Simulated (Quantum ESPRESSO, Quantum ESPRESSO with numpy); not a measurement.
```
! title: What limits the mobility in GaN
! method: DFT LDA, scalar-relativistic, plane waves, PseudoDojo norm-conserving pseudopotentials
! program: Quantum ESPRESSO 7.5 and Quantum ESPRESSO with numpy post-processing
! settings of one run: cutoff 84 Ry, 10×10×10 k-mesh, fixed occupations, acoustic sum rule “simple”, q direction (1, 0, 0)
! notes: The continuum model cannot tell whether a carrier traps itself on a few atoms, as holes do in many halides and oxides. Two models stand side by side: the polaron model dresses the carrier and counts polar modes alone, while the relaxation-time model keeps the bare mass and adds acoustic and impurity scattering, so their mobilities need not agree. Hellwarth’s formula also reads low where kT is well under the phonon energy, by about 3kT/2ħω. These are closed-form models on parabolic, isotropic bands, good for trends. They leave out intervalley, optical deformation and piezoelectric scattering, so where polar coupling is weak the mobilities can be several times too high, for holes up to ten times. Semilocal functionals usually give gaps that are too small, and light masses that are too light along with them. Spin–orbit coupling is left out, which can shift and split bands of the heavier elements.
! electron polaron: α = 0.386, binding 35.4 meV, Hellwarth mobility (polar modes) 992 cm²/Vs at 300 K
! hole polaron: α = 1.05, binding 96.8 meV, Hellwarth mobility (polar modes) 64.3 cm²/Vs at 300 K
! electron mobility, model, 300 K, 1e17 cm⁻³: 1770 cm²/Vs
! hole mobility, model, 300 K, 1e17 cm⁻³: 139 cm²/Vs
! electron hydrogenic level: 23.8 meV, effective-mass donor or acceptor, conductivity mass and static constant
! electron bohr radius: 29.7 Å
! hole hydrogenic level: 118 meV, effective-mass donor or acceptor, conductivity mass and static constant
! hole bohr radius: 6.01 Å
! Fröhlich estimate of the gap shift: -130.1 meV, zero-point, weak-coupling estimate
! Wannier exciton binding: 61, 19.8 meV, with eps_inf and with eps_static
CELL_PARAMETERS angstrom
0.00000 2.22652 2.22652
2.22652 0.00000 2.22652
2.22652 2.22652 0.00000
ATOMIC_POSITIONS crystal
Ga 0.00000 0.00000 0.00000
N 0.75000 0.75000 0.75000
```

Wall times in the study that this comes from, which may hold more runs than are used here (LDA, GaN, 2 atoms, cutoff 84 Ry), on shared hosts:

| program | run | k-mesh | dense mesh | hardware | runs | wall time |
| --- | --- | --- | --- | --- | --- | --- |
| Quantum ESPRESSO's pw.x | SCF | 8×8×8 | – | 4 MPI ranks of Arm Neoverse V1 | 5 | 3.5 to 8.2 s each |
| Quantum ESPRESSO's pw.x | cell relaxation | 10×10×10 | – | 4 MPI ranks of Arm Neoverse V1 | 1 | 25 s |
| Quantum ESPRESSO's pw.x | SCF | 10×10×10 | – | 4 MPI ranks of Arm Neoverse V1 | 1 | 7.1 s |
| Quantum ESPRESSO's pw.x | states at fixed density | 22×22×22 | 22×22×22 | 4 MPI ranks of Arm Neoverse V1 | 1 | 26 s |
| Quantum ESPRESSO's pw.x | bands at fixed density | – | – | 4 MPI ranks of Arm Neoverse V1 | 8 | 1.1 to 9.6 s each |
| Quantum ESPRESSO's pw.x | relaxation of atoms | 8×8×8 | – | 4 MPI ranks of Arm Neoverse V1 | 2 | 22 s each |
| Quantum ESPRESSO's ph.x | phonons by linear response | 10×10×10 | – | 4 MPI ranks of Arm Neoverse V1 | 1 | 2 min |
| Quantum ESPRESSO's dynmat.x | zone-centre modes, IR and Raman | 10×10×10 | – | 1 thread of Arm Neoverse V1 | 2 | 0.45 s each |

Each time is that of one step. Some steps read the files of earlier runs, which need not all be listed here.

[Launcher and loader lines and one remark on files are left out of these logs.]

[Logs are printed without paths, hosts, clocks, repeated set-up lines and the standing remarks that a program may print on its own settings, such as how far it seeks lower states.]

[Hosts, paths, dates, database ids (printed as entryN), source tags and the programs' standing remarks are cut or masked in the printed files.]
